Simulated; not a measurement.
# Angle-resolved view of monolayer YCl3, part 3 of 3

Aim: the bands that angle-resolved photoemission would see on monolayer YCl3, and the vacuum level.

DFT, PBEsol, plane-wave PAW, default files, scalar-relativistic.

So far, gap on the k-mesh (eV): step 3 (relaxing the atoms) 4.94.

### Step 4. Layer-resolved bands, DOS and potential (continued)

Regions along c: top from 10.1 to 14.5 Å, middle from 8.4 to 9.6 Å.

States with weight above 0.08 nearest the zero at S of the zone, within the window kept, -2.2 to 7.9 eV (levels that the program groups as degenerate share a row):

```csv
E (eV),"weight, total","weight, top","weight, middle"
-0.94,1.00,0.35,0.09
-0.91,1.00,0.36,0.07
-0.75,1.00,0.32,0.11
-0.68,1.00,0.35,0.07
-0.47,1.00,0.31,0.13
-0.34,1.00,0.36,0.07
-0.21,1.00,0.32,0.10
-0.17,1.00,0.36,0.07
-0.04,1.00,0.34,0.07
0.00,1.00,0.38,0.04
```

States with weight above 0.08 nearest the zero at Γ of the zone, within the window kept, -2.2 to 7.9 eV (levels that the program groups as degenerate share a row):

```
E (eV)  weight, total  weight, top  weight, middle
 -1.08           1.00         0.39            0.05
 -0.80           1.00         0.27            0.20
 -0.80           1.00         0.27            0.20
 -0.79           1.00         0.36            0.07
 -0.30           1.00         0.29            0.12
 -0.23           1.00         0.39            0.03
 -0.10           1.00         0.34            0.09
 -0.10           1.00         0.34            0.09
 -0.05           1.00         0.38            0.04
 -0.05           1.00         0.38            0.04
```

States with weight above 0.08 nearest the zero at N of the zone, within the window kept, -2.2 to 7.9 eV (levels that the program groups as degenerate share a row):

| E (eV) | weight, total | weight, top | weight, middle |
| --- | --- | --- | --- |
| -0.94 | 1.00 | 0.35 | 0.09 |
| -0.91 | 1.00 | 0.36 | 0.07 |
| -0.75 | 1.00 | 0.32 | 0.11 |
| -0.68 | 1.00 | 0.35 | 0.07 |
| -0.47 | 1.00 | 0.31 | 0.13 |
| -0.34 | 1.00 | 0.36 | 0.07 |
| -0.21 | 1.00 | 0.32 | 0.10 |
| -0.16 | 1.00 | 0.36 | 0.07 |
| -0.04 | 1.00 | 0.34 | 0.07 |
| 0.00 | 1.00 | 0.38 | 0.04 |

States with weight above 0.08 nearest the zero at P of the zone, within the window kept, -2.2 to 7.9 eV (levels that the program groups as degenerate share a row):

| E (eV) | weight, total | weight, top | weight, middle |
| --- | --- | --- | --- |
| -0.94 | 1.00 | 0.35 | 0.09 |
| -0.91 | 1.00 | 0.36 | 0.07 |
| -0.75 | 1.00 | 0.32 | 0.11 |
| -0.68 | 1.00 | 0.35 | 0.07 |
| -0.47 | 1.00 | 0.31 | 0.13 |
| -0.34 | 1.00 | 0.36 | 0.07 |
| -0.21 | 1.00 | 0.32 | 0.10 |
| -0.16 | 1.00 | 0.36 | 0.07 |
| -0.04 | 1.00 | 0.34 | 0.07 |
| 0.00 | 1.00 | 0.38 | 0.04 |

The largest force component on a free atom is 0.024 eV/Å, so the atoms are at rest for these settings too.

### Step 5. Constant-energy maps

Analysers record intensity over the zone at fixed energy, so the same weights are taken on a square grid of wave vectors.

File input.yaml:

```yaml
crystal:
  lattice:
    - [6.7559947624, -0.0095597677, 0.0]
    - [-3.366859623, 5.857287162, 0.0]
    - [0.0, 0.0, 17.9700554256]
  atoms:
    - { symbol: Cl, position: [0.8036497677, 0.8036497677, 0.5823886637] }
    - { symbol: Cl, position: [0.5291120255, 0.1665576905, 0.5823263953] }
    - { symbol: Cl, position: [0.1665576905, 0.5291120255, 0.5823263953] }
    - { symbol: "Y", position: [0.8331825765, 0.4997973095, 0.5] }
    - { symbol: "Y", position: [0.4997973095, 0.8331825765, 0.5] }
    - { symbol: Cl, position: [0.1664221955, 0.8038678605, 0.4176736047] }
    - { symbol: Cl, position: [0.8038678605, 0.1664221955, 0.4176736047] }
    - { symbol: Cl, position: [0.5293301183, 0.5293301183, 0.4176113363] }
kpoints:
  mp_grid: { grid: [6, 6, 1] }
scf:
  occupations: { method: fermi_dirac, width: 0.02 }
  n_extra_bands: 15
hamiltonian:
  xc: pbesol
  pseudopotentials: { kind: paw }
output:
  forces: true
  write_potential: true
  volumetric_format: []
  eigenstates:
    kpoints:
      - [0.3010028, -0.2580329, 0.0]
      - [0.3710015, -0.2929169, 0.0]
      - [0.4410003, -0.3278008, 0.0]
      - [-0.4890009, -0.3626848, 0.0]
      - [-0.4190021, -0.3975688, 0.0]
      - [-0.3490034, -0.4324528, 0.0]
      # [... 213 more points ...]
      - [-0.0699988, 0.034884, 0.0]
      - [0.0, 0.0, 0.0]
    e_range: [-3.0, 1.5]
    unfold:
      supercell_matrix: [[1, 0, 0], [0, 1, 0], [0, 0, 1]]
      layers:
        axis: 3
        edges: [0.195018, 0.437054, 0.466611, 0.533389, 0.562945, 0.804981]
```

Launch:

```sh
$ dft run input.yaml --threads 4 --pin off --max-ram 12288MiB --backend cpu --events-out ev --progress --plain --runs-dir out
```

Numbers of over 12 decimals in the logs are rounded to 6 here.

The program printed:

```text
[...]
Crystal: 8 atoms, lattice volume = 710.529 Å³
Basis set: ecut = 420 eV, 13893 PW (Γ), exchange–correlation on 96×96×250 points (8 copies of the dense FFT grid, shifted against one another)
Bands: 47, of which v1, the nominal top of the filled ones, is band 32 counted from 1 (31 counted from 0)
Symmetry: 4 space group operations
[...]
k-points: 13 of 36
[...]
SCF iter   1: F=—  HF=-13973.268086 eV  |F-HF|=—  |Δ(HF+E_count)|=         —  Δρ=2.28e-3  dr2=7.00e-2  ethr=1.77e-3  ⟨swp⟩=8.0  Hψ=3148  notcnv=0  defer=18
[...]
SCF iter   6: F=-13973.250770 eV  HF=-13973.250770 eV  |F-HF|=1.09e-7  |Δ(HF+E_count)|=   3.24e-6  Δρ=3.69e-6  dr2=7.15e-8  ethr=1.56e-10  ⟨swp⟩=20.9  Hψ=5583  notcnv=0
SCF 1 converged in 6 iterations: F = -13973.250770 eV  dr2 = 7.15e-8
[...]
SCF converged after 6 iterations
Free energy (F): -13973.250770 eV
[...]
Internal energy: -13973.250770 eV  (E = F + TS)
E sigma→0 (E₀):  -13973.250770 eV
Fermi energy:    -2.670786 eV
[...]
--- Forces (eV/Å), atoms counted from 1 ---
  atom   1  Cl    -0.00232785    -0.00401655     0.02425532
  atom   2  Cl     0.00504718     0.00043102     0.02426402
  atom   3  Cl    -0.00213509     0.00459361     0.02426402
  atom   4  Y      0.00087013    -0.00050429     0.00000000
  atom   5  Y     -0.00087013     0.00050429     0.00000000
  atom   6  Cl     0.00213509    -0.00459361    -0.02426402
  atom   7  Cl    -0.00504718    -0.00043102    -0.02426402
  atom   8  Cl     0.00232785     0.00401655    -0.02425532
  max |Σ_I F_I| component: 0.00e0 eV/Å
--- Band table (eV; the first three rows and the last of 13) ---
  k-point 0: bands = [... 28 lower, -5.2489, -5.2480, -5.1975, -5.1965, 0.3323, 0.4374, 0.4377, 0.5718, ... 11 higher]
  k-point 1: bands = [... 28 lower, -5.3634, -5.2824, -5.2269, -5.2107, 0.1730, 0.2382, 0.3874, 0.6497, ... 11 higher]
  k-point 2: bands = [... 28 lower, -5.4233, -5.3195, -5.1848, -5.1820, -0.0837, 0.0776, 0.3151, 0.6264, ... 11 higher]
  k-point 12: bands = [... 28 lower, -5.3571, -5.3113, -5.1875, -5.1474, -0.2032, 0.0207, 0.2849, 0.6092, ... 11 higher]
```

It took 1.8 min on 4 threads of Arm Neoverse V1, shared host; peak memory 4 GiB.

### Step 6. Results

```
ionisation potential          : 8.32 eV
electron affinity (Kohn–Sham) : 3.38 eV
```

What this shows: The valence top of monolayer YCl3 lies 8.32 eV below the vacuum and the lowest empty level 3.38 eV. The gap on the path is direct at S. The scalar-relativistic gap is 0.38 eV wider than in the crystal as given, the usual direction, since the bands that disperse along the stacking narrow in few sheets; relaxation of the sheet may add to it. At 21.2 eV the valence spectrum has its highest listed peaks within 10.8 eV at 0.2 eV (Cl 3p) and 1.5 eV (Cl 3p). At 1486.7 eV the valence spectrum has its highest listed peaks within 13 eV at 0.2 eV (Cl 3p), 1.5 eV (Cl 3p) and 12.4 eV (Cl 3s), and the deeper Y 4p line at 20.2 eV is higher still (without the spin–orbit splitting that a measurement shows). The shell named is the one with most of the intensity, cross sections included, not always the one with most states there. In the main run, from 1486.7 eV towards hard X-rays the Cl 3s share grows by 16 points, as its cross section falls more slowly with photon energy than those of the shells it gains on. The affinity uses the Kohn–Sham gap, which is too small, so the true affinity is lower and the true ionisation potential usually higher.

[Logs are printed without paths, hosts, clocks, repeated set-up lines and the standing remarks that a program may print on its own settings, such as how far it seeks lower states.]

[Hosts, paths, dates, database ids (printed as entryN), source tags and the programs' standing remarks are cut or masked in the printed files.]

[Maps of the electrostatic potential energy from the program leave out the sawtooth potential of an applied field or a dipole correction, so their vacuum need not be flat; work functions include it.]
